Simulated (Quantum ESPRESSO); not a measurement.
# ErP (Fm-3m): the P K absorption edge, part 2 of 4

What does one-electron theory with a core hole give for the P K edge of ErP (Fm-3m)?

Quantum ESPRESSO 7.5; X-ray absorption near-edge structure, plane-wave PAW PBEsol, one-electron final states by a Lanczos continued fraction.

So far. Step 2 (The field without a hole): The mesh shows no gap, so the system is treated as a metal and the core electron is put at the Fermi level (neutral cell). Step 3 (Spectrum without a core hole, P atom 2): Main maxima below 24 eV (height): 5.6 eV (1.16), 9.9 eV (2.50), 14.3 eV (1.28), 16.7 eV (0.84), 18.3 eV (1.06) and 23.5 eV (0.86). A K edge sees empty p states on the absorber.

### 6. The atom with a core hole

Level of this step: all-electron atom with a core hole and its PAW potential, PBEsol, scalar-relativistic (Quantum ESPRESSO).

The final state has one core electron fewer, so a PAW data set is made for an atom with that hole.

Input file P.pbesol-nl-kjpaw-1sch.ld1.in:

```
&input
   title='P', zed=15., rel=1, iswitch=3, dft='PBESOL',
   config='1s1 2s2 2p6 3s2 3p4 3d-1'
/
&inputp
   file_pseudopw='P.pbesol-nl-kjpaw-1sch.UPF', author='',
   lpaw=.true.,
   pseudotype=3,
   lloc=2,
   which_augfun='PSQ',
   rmatch_augfun_nc=.true.,
   nlcc=.true.,
   new_core_ps=.true.,
   rcore=1.5,
   tm=.true.,
   zval=6,
   lgipaw_reconstruction=.true., use_paw_as_gipaw=.true.
/
5
3S  1  0  2.00  0.00  1.50  1.80  0.0
3S  1  0  0.00  6.00  1.50  1.80  0.0
3P  2  1  4.00  0.00  1.50  1.80  0.0
3P  2  1  0.00  3.00  1.50  1.80  0.0
3D  3  2  0.00  1.50  1.70  1.70  0.0
```

On the command line:

```bash
> ld1.x < P.pbesol-nl-kjpaw-1sch.ld1.in > P.pbesol-nl-kjpaw-1sch.ld1.out
```

The log of the run:

```text
     [... banner and references ...]
PAW data will be used for GIPAW calculation
     --------------------------- All-electron run ----------------------------

     P
     scalar relativistic calculation

     atomic number is 15.00
     dft =PBESOL   lsd =0 sic =0 latt =0  beta=0.20 tr2=1.0E-14
     Exchange-correlation= PBESOL
                           (   1   4  10   8   0   0   0)
     mesh =1147 r(mesh) = 101.18493 a.u. xmin = -7.00 dx = 0.01250
     1 Ry =  13.60569312 eV, c = 137.03599908

     n l     nl                  e(Ry)          e(Ha)          e(eV)
     1 0     1S 1( 1.00)      -164.1068       -82.0534     -2232.7866
     2 0     2S 1( 2.00)       -14.8597        -7.4298      -202.1763
     2 1     2P 1( 6.00)       -11.5327        -5.7663      -156.9103
[...]
final scf error:  6.3E-15 reached in  33 iterations

     Etot =    -524.574646 Ry,    -262.287323 Ha,   -7137.201649 eV

     Ekin =     525.543889 Ry,     262.771945 Ha,    7150.388877 eV
     Encl =   -1281.256246 Ry,    -640.628123 Ha,  -17432.379293 eV
     Eh   =     268.473324 Ry,     134.236662 Ha,    3652.765662 eV
     Exc  =     -37.335613 Ry,     -18.667807 Ha,    -507.976895 eV

     normalization and overlap integrals

     s(1S/1S) =  1.000000  <r> =   0.1017  <r2> =    0.0139  r(max) =   0.0667
     s(1S/2S) = -0.000988
     s(1S/3S) = -0.000303
     s(2S/2S) =  1.000000  <r> =   0.4930  <r2> =    0.2891  r(max) =   0.4033
     s(2S/3S) = -0.000161
     s(2P/2P) =  1.000000  <r> =   0.4445  <r2> =    0.2467  r(max) =   0.3261
     s(2P/3P) = -0.000117
     s(3S/3S) =  1.000000  <r> =   1.7339  <r2> =    3.5003  r(max) =   1.4433
     s(3P/3P) =  1.000000  <r> =   2.0623  <r2> =    5.1203  r(max) =   1.5951

[...]
final scf error:  6.3E-15 reached in  33 iterations

     Etot =    -524.574646 Ry,    -262.287323 Ha,   -7137.201649 eV

     Ekin =     525.543889 Ry,     262.771945 Ha,    7150.388877 eV
     Encl =   -1281.256246 Ry,    -640.628123 Ha,  -17432.379293 eV
     Eh   =     268.473324 Ry,     134.236662 Ha,    3652.765662 eV
     Exc  =     -37.335613 Ry,     -18.667807 Ha,    -507.976895 eV

     normalization and overlap integrals

     s(1S/1S) =  1.000000  <r> =   0.1017  <r2> =    0.0139  r(max) =   0.0667
     s(1S/2S) = -0.000988
     s(1S/3S) = -0.000303
     s(2S/2S) =  1.000000  <r> =   0.4930  <r2> =    0.2891  r(max) =   0.4033
     s(2S/3S) = -0.000161
     s(2P/2P) =  1.000000  <r> =   0.4445  <r2> =    0.2467  r(max) =   0.3261
     s(2P/3P) = -0.000117
     s(3S/3S) =  1.000000  <r> =   1.7339  <r2> =    3.5003  r(max) =   1.4433
     s(3P/3P) =  1.000000  <r> =   2.0623  <r2> =    5.1203  r(max) =   1.5951

     ------------------------ End of All-electron run ------------------------

     ---------------------- Testing the pseudopotential ----------------------

     P
     scalar relativistic calculation

     atomic number is 15.00   valence charge is  6.00
     dft = SLA  PW   PSX  PSC   lsd =0 sic =0 latt =0  beta=0.20 tr2=1.0E-14
     mesh =1147 r(mesh) = 101.18493 xmin = -7.00 dx = 0.01250

     n l     nl             e AE (Ry)        e PS (Ry)    De AE-PS (Ry)
     1 0     3S   1( 2.00)       -1.20669       -1.20669        0.00000
     2 1     3P   1( 4.00)       -0.52107       -0.52108        0.00000

     eps = 7.2E-15  iter =  4

     Etot =    -524.574646 Ry,    -262.287323 Ha,   -7137.201649 eV
     Etotps =   -52.307589 Ry,     -26.153795 Ha,    -711.681009 eV

     Ekin =      25.887008 Ry,      12.943504 Ha,     352.210688 eV
     Encl =     -57.630675 Ry,     -28.815338 Ha,    -784.105280 eV
     Ehrt =      16.771688 Ry,       8.385844 Ha,     228.190442 eV
     Ecxc =     -37.335611 Ry,     -18.667805 Ha,    -507.976859 eV
     (Ecc =      -0.395143 Ry,      -0.197572 Ha,      -5.376198 eV)

     ---------------------- End of pseudopotential test ----------------------
```

It took 0.74 s on 1 MPI rank of Arm Neoverse V1, shared host; peak memory 0.12 GiB.

Removing the core electron and adding it to the valence shell costs the free atom 2150.4 eV.

### 7. Supercell with XCH, P atom 2

The holes are 5.6 Å apart. The excited electron is kept in the cell, where it fills the lowest empty states and screens the hole.

Input file scf.in:

```
&control
   calculation='scf', prefix='x', pseudo_dir='../pp', outdir='tmp', tprnfor=.true.
/
&system
   ibrav=0, nat=8, ntyp=3, nbnd=40
   ecutwfc=40, ecutrho=300
   occupations='smearing', smearing='mv', degauss=0.015
/
&electrons
   conv_thr=8.0e-08, electron_maxstep=120
   mixing_beta=0.5
/
ATOMIC_SPECIES
Er 1.0 Er.pbesol-spdn-kjpaw.UPF
P0 1.0 P.pbesol-nl-kjpaw-1sch.UPF
P 1.0 P.pbesol-nl-kjpaw.UPF
CELL_PARAMETERS angstrom
  0.00000000 0.00000000 5.60205984
  5.60205984 0.00000000 0.00000000
  0.00000000 5.60205984 0.00000000
ATOMIC_POSITIONS crystal
Er   0.00000000 0.00000000 0.00000000
Er   0.00000000 0.50000000 0.50000000
Er   0.50000000 0.50000000 0.00000000
Er   0.50000000 0.00000000 0.50000000
P0   0.50000000 0.50000000 0.50000000
P    0.50000000 0.00000000 0.00000000
P    0.00000000 0.00000000 0.50000000
P    0.00000000 0.50000000 0.00000000
K_POINTS automatic
5 5 5 0 0 0
```

On the command line:

```bash
> OMP_NUM_THREADS=1 mpirun --oversubscribe --bind-to none -np 4 pw.x -nk 4 -in scf.in > scf.out
```

The log of the run:

```text
     [... banner and references ...]
[banner, memory and clock lines left out]
using ibrav=0 with symmetry is DISCOURAGED, use correct ibrav instead

     G-vector sticks info

     bravais-lattice index     =            0
     lattice parameter (alat)  =      10.5864  a.u.
     unit-cell volume          =    1186.4237 (a.u.)^3
     number of atoms/cell      =            8
     number of atomic types    =            3
     number of electrons       =        65.00
     number of Kohn-Sham states=           40
     kinetic-energy cutoff     =      40.0000  Ry
     charge density cutoff     =     300.0000  Ry
     scf convergence threshold =      8.0E-08
     mixing beta               =       0.5000
     number of iterations used =            8  plain     mixing
     Exchange-correlation= SLA  PW   PSX  PSC
                           (   1   4  10   8   0   0   0)

     celldm(1)=  10.586359  celldm(2)=   0.000000  celldm(3)=   0.000000
     celldm(4)=   0.000000  celldm(5)=   0.000000  celldm(6)=   0.000000

     crystal axes: (cart. coord. in units of alat)
               a(1) = (   0.000000   0.000000   1.000000 )
               a(2) = (   1.000000   0.000000   0.000000 )
               a(3) = (   0.000000   1.000000   0.000000 )

     reciprocal axes: (cart. coord. in units 2 pi/alat)
               b(1) = (  0.000000  0.000000  1.000000 )
               b(2) = (  1.000000  0.000000  0.000000 )
               b(3) = (  0.000000  1.000000  0.000000 )

     PseudoPot. #1 for Er:     Pseudo is Projector augmented-wave + core cor, Zval = 11.0

     ../pp/P.pbesol-nl-kjpaw-1sch.UPF
     Pseudo is Projector augmented-wave + core cor, Zval =  6.0
[...]
estimated scf accuracy    <       0.00000013 Ry

     iteration #  9     ecut=    40.00 Ry     beta= 0.50
     Davidson diagonalization with overlap
     ethr =  1.96E-10,  avg # of iterations =  4.2

     End of self-consistent calculation

          k = 0.0000 0.0000 0.0000 (  5041 PWs)   bands (ev):

   -40.5037 -40.4950 -40.4950 -40.0067 -14.4933 -14.4933 -14.4933 -14.3089
   -14.3089 -14.3089 -14.3067 -14.3067 -14.3067 -13.8810 -13.8810 -13.8810
    -2.8355  -0.3194   0.5760   0.5760   6.2319   6.2319   6.2319   8.1865
     8.1865   8.1865   9.2777   9.2777   9.2777   9.2837   9.2837   9.2837
    10.1668  10.1668  10.1668  11.4016  11.4016  11.4016  12.1970  12.1970

     [... bands of 9 further k-points ...]

     the Fermi energy is    10.6183 ev

!    total energy              =   -2657.54122735 Ry
     total all-electron energy =   -107232.611791 Ry
     estimated scf accuracy    <       0.00000004 Ry
     smearing contrib. (-TS)   =      -0.00143721 Ry
     internal energy E=F+TS    =   -2657.53979014 Ry

     The total energy is F=E-TS. E is the sum of the following terms:
     one-electron contribution =     -47.28216911 Ry
     hartree contribution      =      53.66056517 Ry
     xc contribution           =    -246.77963745 Ry
     ewald contribution        =    -305.08147454 Ry
     one-center paw contrib.   =   -2112.05707421 Ry

     convergence has been achieved in   9 iterations

     Forces acting on atoms (cartesian axes, Ry/au):

     atom    1 type  1   force =     0.00000000    0.00000000    0.00000000
     atom    2 type  1   force =     0.00000000    0.00000000    0.00000000
     atom    3 type  1   force =     0.00000000    0.00000000    0.00000000
[...]
atom    7 type  3   force =     0.00000000    0.00000000    0.00000000
     atom    8 type  3   force =     0.00000000    0.00000000    0.00000000

     Total force =     0.000000     Total SCF correction =     0.000000

     XML data file, charge density, pseudopotentials, collected wavefunctions
```

Run time: 21 s. Hardware: 4 MPI ranks; peak memory 0.21 GiB.

Energy with the hole: -1458974.009 eV, cores included.

### 8. Spectrum with XCH, P atom 2

The Lanczos recursion gives the spectrum without computing empty bands; each polarisation needs a run of its own on the full k mesh. xe0 is set between filled and empty states, and states below it are cut, here at the Fermi level, which holds the excited electron. The file of filecore holds the core orbital, taken from the hole-free data set.

Input file xspectra.in:

```
&input_xspectra
   calculation='xanes_dipole', edge='K'
   prefix='x', outdir='tmp', xiabs=2, xe0=10.6183
   xonly_plot=.false., x_save_file='xanes.sav'
   xniter=3000, xcheck_conv=20, xerror=0.005
   xcoordcrys=.false., xepsilon(1)=1, xepsilon(2)=0, xepsilon(3)=0
/
&plot
   xnepoint=413, xemin=-10, xemax=45, terminator=.true., cut_occ_states=.true.
   xgamma=0.4
/
&pseudos
   filecore='../P.wfc'
/
&cut_occ
   cut_desmooth=0.1, cut_stepl=0.05, cut_stepu=0.05, cut_ierror=1e-5
/
5 5 5 0 0 0
```

On the command line:

```bash
> OMP_NUM_THREADS=1 mpirun --oversubscribe --bind-to none -np 4 xspectra.x -nk 4 -in xspectra.in > xspectra.out
```

The log of the run:

```text
     [... banner and references ...]
Reading input_file

     calculation: xanes_dipole

     xepsilon  [cartesian coordinates]:   1.000000   0.000000   0.000000

     xonly_plot: FALSE
        => complete calculation: Lanczos + spectrum plot

     filecore (core-wavefunction file): ../P.wfc

     main plot parameters:
        cut_occ_states: TRUE
        gamma_mode:  constant
        -> using xgamma [eV]:  0.40
        xemin [eV]: -10.00
        xemax [eV]:  45.00
        xnepoint:  413
        xe0 [eV]:  10.618300 (energy zero read in input file)

     WARNING: variable ef_r is obsolete

                      Reading SCF save directory: x.save

     tmp/x.save/

     Exchange-correlation= PBESOL
                           (   1   4  10   8   0   0   0)

     G-vector sticks info

                           Getting the Fermi energy

     From SCF save directory:
        ehomo [eV]:   10.8856 (highest occupied level)
        elumo [eV]:   11.0257 (lowest occupied level)
        ef    [eV]:   10.8856

     -> ef (in eV) will be written in x_save_file

                           Energy zero of the spectrum

     -> ef will NOT be used as energy zero of the spectrum
       (because xe0 read in input file)

     G-vector sticks info

     bravais-lattice index     =            0
     lattice parameter (alat)  =      10.5864  a.u.
     unit-cell volume          =    1186.4237 (a.u.)^3
     number of atoms/cell      =            8
     number of atomic types    =            3
     number of electrons       =        65.00
     number of Kohn-Sham states=           40
     kinetic-energy cutoff     =      40.0000  Ry
     charge density cutoff     =     300.0000  Ry
     Exchange-correlation= PBESOL
                           (   1   4  10   8   0   0   0)

     celldm(1)=  10.586359  celldm(2)=   0.000000  celldm(3)=   0.000000
     celldm(4)=   0.000000  celldm(5)=   0.000000  celldm(6)=   0.000000

     crystal axes: (cart. coord. in units of alat)
               a(1) = (   0.000000   0.000000   1.000000 )
               a(2) = (   1.000000   0.000000   0.000000 )
               a(3) = (   0.000000   1.000000   0.000000 )

     reciprocal axes: (cart. coord. in units 2 pi/alat)
               b(1) = (  0.000000  0.000000  1.000000 )
               b(2) = (  1.000000  0.000000  0.000000 )
               b(3) = (  0.000000  1.000000  0.000000 )

     PseudoPot. #1 for Er:     Pseudo is Projector augmented-wave + core cor, Zval = 11.0

     ../pp/P.pbesol-nl-kjpaw-1sch.UPF
     Pseudo is Projector augmented-wave + core cor, Zval =  6.0
     Shape of augmentation charge: PSQ
     Using radial grid of 1147 points,  4 beta functions with:
                l(1) =   0
                l(2) =   0
                l(3) =   1
                l(4) =   1
     Q(r) pseudized with 0 coefficients

     ../pp/P.pbesol-nl-kjpaw.UPF
     Pseudo is Projector augmented-wave + core cor, Zval =  5.0
     Shape of augmentation charge: PSQ
     Using radial grid of 1147 points,  4 beta functions with:
                l(1) =   0
                l(2) =   0
                l(3) =   1
                l(4) =   1
     Q(r) pseudized with 0 coefficients

     atomic species   valence    mass     pseudopotential
     Er               11.00     1.00000     Er( 1.00)
     P0                6.00     1.00000     P ( 1.00)
     P                 5.00     1.00000     P ( 1.00)

     48 Sym. Ops., with inversion, found

   Cartesian axes

     site n.     atom                  positions (alat units)
         1        Er     tau(   1) = (   0.0000000   0.0000000   0.0000000  )
         2        Er     tau(   2) = (   0.5000000   0.5000000   0.0000000  )
         3        Er     tau(   3) = (   0.5000000   0.0000000   0.5000000  )
         4        Er     tau(   4) = (   0.0000000   0.5000000   0.5000000  )
         5        P0     tau(   5) = (   0.5000000   0.5000000   0.5000000  )
         6        P      tau(   6) = (   0.0000000   0.0000000   0.5000000  )
         7        P      tau(   7) = (   0.0000000   0.5000000   0.0000000  )
         8        P      tau(   8) = (   0.5000000   0.0000000   0.0000000  )

     number of k points=   125  Marzari-Vanderbilt smearing, width (Ry)=  0.0150

     Number of k-points >= 100: set verbosity='high' to print them.

     Dense  grid:   104199 G-vectors     FFT dimensions: (  60,  60,  60)

     Smooth grid:    40651 G-vectors     FFT dimensions: (  45,  45,  45)

     The potential is recalculated from file :
     tmp/x.save/charge-density

     Starting wfcs are   68 atomic wfcs
     Checking if some PAW data can be deallocated...

               Reading core wavefunction file for the absorbing atom

     ../P.wfc successfully read

                              Attributing the PAW radii
                     for the absorbing atom [units: Bohr radius]

        PAW proj 1: r_paw(l= 0)= 2.70  (1.5*r_cut)
        PAW proj 2: r_paw(l= 0)= 2.70  (1.5*r_cut)
        PAW proj 3: r_paw(l= 1)= 2.70  (1.5*r_cut)
        PAW proj 4: r_paw(l= 1)= 2.70  (1.5*r_cut)

        NB: The calculation will not necessary use all these r_paw values.
            - For a edge in the electric-dipole approximation,
              only the r_paw(l=1) values are used.
            - For a K edge in the electric-quadrupole approximation,
              only the r_paw(l=2) values are used.

            - For a L2 or L3 edge in the electric-quadrupole approximation,

              all projectors (s, p and d) are used.

                          Starting XANES calculation
                     in the electric dipole approximation

     Method of calculation based on the Lanczos recursion algorithm
        - STEP 1: Construction of a kpoint-dependent Lanczos basis,
          in which the Hamiltonian is tridiagonal (each 'iter'
          corresponds to the calculation of one more Lanczos vector)
        - STEP 2: Calculation of the cross-section as a continued fraction
          averaged over the k-points.

     ... Begin STEP 1 ...

        Radial transition matrix element(s) used in the calculation of the
        initial vector of the Lanczos basis (|tilde{phi}_abs> normalized)
        | For PAW proj. (l=1) #1: radial matrix element =   0.021024087
        | For PAW proj. (l=1) #2: radial matrix element =   0.030591072

NB: the    32 k-point are not all listed below because npool=  4
        |-------------------------------------------------------------
        ! k-point #     1:  ( 0.0000,  0.0000,  0.0000),  0.0160,   1
        |-------------------------------------------------------------
 okvan= T
        |   Norm of the initial Lanczos vector: 0.20491456E-01
        |   Estimated error at iter     20:   1.00609861
        |   Estimated error at iter     40:   0.60474303
        |   Estimated error at iter     60:   0.45376431
        |   Estimated error at iter     80:   0.04820898
        |   Estimated error at iter    100:   0.04415840
[...]
!   => CONVERGED at iter    140 with error=  0.00005118
        |-------------------------------------------------------------
        ! k-point #     2:  ( 0.0000,  0.2000,  0.0000),  0.0160,   1
        |-------------------------------------------------------------
 okvan= T
        |   Norm of the initial Lanczos vector: 0.20491718E-01
[...]
!   => CONVERGED at iter    260 with error=  0.00147501
        |-------------------------------------------------------------
     [... 29 further k-points ...]
        ! k-point #    32:  ( 0.2000,  0.2000,  0.2000),  0.0160,   1
        |-------------------------------------------------------------
 okvan= T
        |   Norm of the initial Lanczos vector: 0.20492070E-01
[...]
|   Estimated error at iter    380:   0.00612505
        |   Estimated error at iter    400:   0.00683404
        |   Estimated error at iter    420:   0.01068796
        !   => CONVERGED at iter    440 with error=  0.00351434

     Results of STEP 1 successfully written in x_save_file
     x_save_file name:
     ->  xanes.sav
     x_save_file version:  2

     ... End STEP 1 ...

     ... Begin STEP 2 ...

     The spectrum is calculated using the following parameters:
        xe0 [eV]:   10.6183
        the occupied states are elimintate from the spectrum
        xemin [eV]: -10.00
        xemax [eV]:  45.00
        xnepoint:  413
        constant broadening parameter [eV]:    0.400
        Core level energy [eV]:  -2146.
         (from electron binding energy of neutral atoms in X-ray data booklet)

     Cross-section successfully written in xanes.dat

     ... End STEP 2 ...

                                END JOB XSpectra
```

Wall time 57 s (4 MPI ranks); peak memory 0.17 GiB.

The P K spectrum, P atom 2, excited-electron core hole (neutral cell) (energy from the energy zero of the input (xe0, at the border of filled and empty states); intensity scaled to a mean of 1 over the first 20 eV; the points at xe0, where the cut of filled states can leave a spike, are interpolated):

```
E (eV)  intensity
  -2.0       0.05
  -1.0       0.08
   0.0       0.25
   1.0       0.47
   2.0       0.50
   3.0       1.04
   4.0       1.51
   5.0       0.96
   6.0       2.09
   7.0       1.56
   8.0       1.57
   9.0       1.71
  10.0       1.22
  11.0       0.75
  12.0       0.66
  13.0       0.99
  14.0       0.73
  15.0       0.97
  16.0       0.60
  17.0       0.87
  18.0       0.95
  19.0       0.63
  20.0       0.75
  21.0       0.84
  22.0       0.91
  23.0       0.96
  24.0       0.86
  25.0       0.94
  26.0       1.33
  27.0       1.63
  28.0       1.57
  29.0       0.86
  30.0       0.70
  31.0       0.76
  32.0       0.73
```

Main maxima below 24 eV (height): 1.3 eV (0.72), 3.8 eV (1.62), 6.0 eV (2.10), 7.2 eV (1.71), 8.8 eV (1.74), 12.8 eV (1.01) and 15.0 eV (0.98). 

The total-energy difference is 2150.48 eV. One term is added: -15.96 eV, since the hole is spin-paired here and a spin-polarised one costs that much less in the free atom (computed apart). The photon energy is then 2134.52 eV. The functional leaves an error in such absolute values: in the free atom PBEsol prices this hole 4.1 eV below PBE (computed apart), and PBE is itself good to a few eV.

[end of part 2 of 4]

[Banner, clock and machine lines of the logs are left out without a mark of their own.]

[Logs are printed without paths, hosts, clocks, repeated set-up lines and the standing remarks that a program may print on its own settings, such as how far it seeks lower states.]

[Hosts, paths, dates, database ids (printed as entryN), source tags and the programs' standing remarks are cut or masked in the printed files.]

[Lists of maxima count a maximum above −3 eV only where it reaches 4 % of the highest in the window and stands out from its surroundings by 2 % of it (1.5 % where it reaches 55 %); shoulders and weaker maxima are passed over, and of the rest the first, up to two pre-edge ones and the few strongest are named.]
